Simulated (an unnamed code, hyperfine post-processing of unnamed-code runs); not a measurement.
# 19F NMR of paramagnetic BaFeF4, part 2 of 2

Wanted: contact shifts and dipolar anisotropies of 19F and 137Ba in paramagnetic BaFeF4 at 320 K.

DFT, PBEsol+U, plane-wave PAW, default files, collinear spin, scalar-relativistic.

So far: Set-up; Saturated spin state.

In doubt: where a d or f shell is part filled, a hybrid can land on a higher state (unnamed code), so the values of those runs are not to be relied on.

**2. Saturated spin state (continued)**

Spin density in the bc plane of the conventional cell at fractional x = 0.000, with atoms of Ba and Fe and F within 0.2 Å of it.

Ten even steps from '0' (0.0 e/Å³) to '9' (7.2 e/Å³), each cell a mean:
```
000000000000000000000002761000000000000000
000000000000000000000000110000000000000000
000000000000000000000000000000000000000000
000000000000000000000000000000000000000000
000000000000000000000000000000000000000000
000000000000000000000000000000000000000000
000000000000000013200000000000000000000000
000000000000000049610000000000000000000000
000000000000000037510000000000000000000000
000000000000000001100000000000000000000000
000000000000000000000000000000000000000000
000000000000000000000000000000000000000000
000000000000000000000000000000000000000000
000000000000000000000000000000000000000000
000000000000000000000001220000000000000000
000000000000000000000003982000000000000000
```
Columns run along b (14.9 Å), rows up along c (5.8 Å), edges of the conventional cell, whose origin can differ from the input's. Atoms in or near the plane, at fractional coordinates: Ba at (0.15, 0.45), Ba at (0.85, 0.95), Fe at (0.59, 0.00), Fe at (0.41, 0.50), F at (0.47, 0.85), F at (0.53, 0.35), F at (0.70, 0.19), F at (0.30, 0.69), F at (0.67, 0.72), F at (0.33, 0.22), F at (0.08, 0.01), F at (0.92, 0.51).

**3. Spin flips**

Above the ordering point the moments are not free: their couplings set the Weiss constant, which scales every shift. Reversing one ion measures these couplings, and shows at once how much of each shift that ion sends.

Input file input.yaml:

```yaml
crystal:
  lattice:
    - [2.12, -7.4365, 0.0]
    - [2.12, 7.4365, 0.0]
    - [0.0, 0.0, 5.834]
  atoms:
    - { symbol: Ba, position: [0.8470642324, 0.1529357676, 0.4516503132] }
    - { symbol: Ba, position: [0.1529357676, 0.8470642324, 0.9516503132] }
    - { symbol: Fe, position: [0.4137857042, 0.5862142958, -0.003199765], spin: -3.4 }
    - { symbol: Fe, position: [0.5862142958, 0.4137857042, 0.496800235], spin: 3.4 }
    - { symbol: F, position: [0.5346635969, 0.4653364031, 0.8493574759] }
    - { symbol: F, position: [0.4653364031, 0.5346635969, 0.3493574759] }
    - { symbol: F, position: [0.3005757379, 0.6994242621, 0.1926038012] }
    - { symbol: F, position: [0.6994242621, 0.3005757379, 0.6926038012] }
    - { symbol: F, position: [0.3292186908, 0.6707813092, 0.7217995357] }
    - { symbol: F, position: [0.6707813092, 0.3292186908, 0.2217995357] }
    - { symbol: F, position: [0.9189355635, 0.0810644365, 0.014448639] }
    - { symbol: F, position: [0.0810644365, 0.9189355635, 0.514448639] }
magnetization:
  spin_polarized: true
kpoints:
  mp_grid: { grid: [6, 6, 4] }
scf:
  lower_state_search: "off"
  occupations: { method: fermi_dirac, width: 0.02 }
hamiltonian:
  xc: pbesol
  hubbard: [{ species: Fe, l: d, u_eff: 4 }]
output:
  efg: { contact_densities: true, quadrupole_moments_barn: { Ba: 0.236 } }
  forces: false
```

Launch:

```
$ dft run input.yaml --threads 4 --pin off --max-ram 8192MiB --backend cpu --events-out ev --progress --plain --runs-dir out
```

Numbers of over 12 decimals in the logs are rounded to 6 here.

The program printed:

```text
[a pick of lines, long numbers rounded; other set-up, energy and force rows are left out]
[...]
atom   1  Ba V_zz =   +12.672982   η = 0.2169   by run symmetry: allowed   C_q = +72.3178 MHz
[...]
atom   2  Ba V_zz =   +12.672980   η = 0.2169   by run symmetry: allowed   C_q = +72.3178 MHz
[...]
atom   3  Fe V_zz =   +18.805774   η = 0.0507   by run symmetry: allowed
[...]
atom   4  Fe V_zz =   +18.805789   η = 0.0507   by run symmetry: allowed
[...]
atom   5  F  V_zz =    +5.792321   η = 0.4123   by run symmetry: allowed
[...]
atom   6  F  V_zz =    +5.792323   η = 0.4123   by run symmetry: allowed
[...]
atom   7  F  V_zz =    +3.654500   η = 0.0568   by run symmetry: allowed
[...]
atom   8  F  V_zz =    +3.654499   η = 0.0568   by run symmetry: allowed
[...]
atom   9  F  V_zz =    +4.368267   η = 0.2776   by run symmetry: allowed
[...]
atom  10  F  V_zz =    +4.368266   η = 0.2776   by run symmetry: allowed
[...]
atom  11  F  V_zz =    +7.418932   η = 0.1619   by run symmetry: allowed
[...]
atom  12  F  V_zz =    +7.418931   η = 0.1619   by run symmetry: allowed
[...]
Occupation matrices written to <dir>
```

It took 2.7 min on 4 threads of Arm Neoverse N1, shared host; peak memory 1.4 GiB.

The parallel state has -27037.2139 eV at zero smearing. Each flip reverses one ion with all its periodic images. It gives an energy and, by half the change of the contact field, the share of that set of ions in each shift at 320 K (ppm; atoms of one site can get unlike shares):

```csv
atom reversed,energy (eV),change (meV),F(1),F(2),F(3),F(4),Ba
Fe3,-27037.2284,-14.5,11500 / 11600,252 / 11100,63 / 11500,166 / 25400,65 / 1140
```

In mean-field theory Θ = ΔE (S + 1) / (6 S k_B): Θ = -42 K. Couplings between an ion and its own images are missing, and in this cell images lie no farther than 1.2 times the shortest distance between magnetic ions, so couplings that may matter are lost and this Θ is not relied on. Θ = 0 is used for the shifts.

**4. The ladder of functionals**

Spin transfer to the ligands hangs on how far the functional delocalises the open shell, so other levels show how much the fields depend on it.

Contact fields (T) with all moments parallel; times on 4 threads of Arm Neoverse N1, shared host. HSE06 ran on a 4×4×3 mesh, against 6×6×4 for the first row.

```csv
level,moment (μB),time,F(1),F(2),F(3),F(4),Ba
PBEsol +U Fe 4 eV,8.00,2.3 min,5.50,2.70,2.76,6.10,0.288
PBEsol +U Fe 1 eV,8.00,2 min,6.19,2.96,3.09,6.91,0.349
HSE06 (in doubt),8.00,8.7 min,5.98,3.01,3.10,6.41,-0.0451
```

**5. Scaling to the paramagnet**

The shift is δ = B · g μB (S + 1) / (3 k_B (T − Θ)) with g = 2; at 320 K and Θ = 0 K one tesla gives 4198 ppm. The anisotropy is a sum over point dipoles on the Fe ions, scaled alike; on atoms bound to Fe, spin in their own p shell adds an anisotropy that this leaves out.

```csv
site,nucleus,δ_iso (ppm),with the calculated Θ,reduced anisotropy (ppm),asymmetry
F(1),19F,23100,20400,5110,0.21
F(2),19F,11300,10000,3910,0.02
F(3),19F,11600,10200,3570,0.11
F(4),19F,25600,22600,6210,0.06
Ba,137Ba,1210,1070,281,0.96
```

The reduced anisotropy is δ_zz − δ_iso, with zz the principal value farthest from δ_iso. The Weiss constant adds its own doubt: exchange couplings from semilocal functionals with a U can miss even their sign, and a Θ lower by 100 K would lower every shift by 24 %.

**6. Summary of results**

```json
{"spin of Fe": "2.00", "Weiss constant, mean field (rough, not used)": "-42 K", "19F contact shift at 320 K, Θ = 0 K": "23100, 11300, 11600, 25600 ppm", "137Ba contact shift at 320 K, Θ = 0 K": "1210 ppm"}
```

At 320 K the Fe moments shift 19F on F(1) by 23100 ppm, 19F on F(2) by 11300 ppm, 19F on F(3) by 11600 ppm, 19F on F(4) by 25600 ppm and 137Ba on Ba by 1210 ppm, scaled with a pure Curie law. No measured Weiss constant is at hand, and the one from single flips is too rough to scale with, so the shifts are given for a pure Curie law; each 30 K of Θ would move them by about 9 %. The calculated Θ of -42 K would multiply them by 0.88. Over the levels shown that keep the moment and carry no mark, the field at F(1) runs from 5.50 T (PBEsol +U Fe 4 eV) to 6.19 T (PBEsol +U Fe 1 eV). 2 further runs of this session (trial settings, or flips that did not finish) are not shown. All this holds only well above the ordering temperature and the strongest exchange, neither of which is computed. The orbital (chemical) shift and the pseudocontact shift from g anisotropy are not included. The moment is taken as spin only; Fe in this state can carry an orbital part, which raises the real effective moment. For anions bound to the magnetic ion the point-dipole anisotropy lacks the spin in their own p orbitals, and their lines are broad and relax fast. The dipole sum is for a spherical crystallite; bulk susceptibility, which broadens real lines, and quadrupolar couplings are left out.

[Logs are printed without paths, hosts, clocks, repeated set-up lines and the standing remarks that a program may print on its own settings, such as how far it seeks lower states.]

[Hosts, paths, dates, database ids (printed as entryN), source tags and the programs' standing remarks are cut or masked in the printed files.]
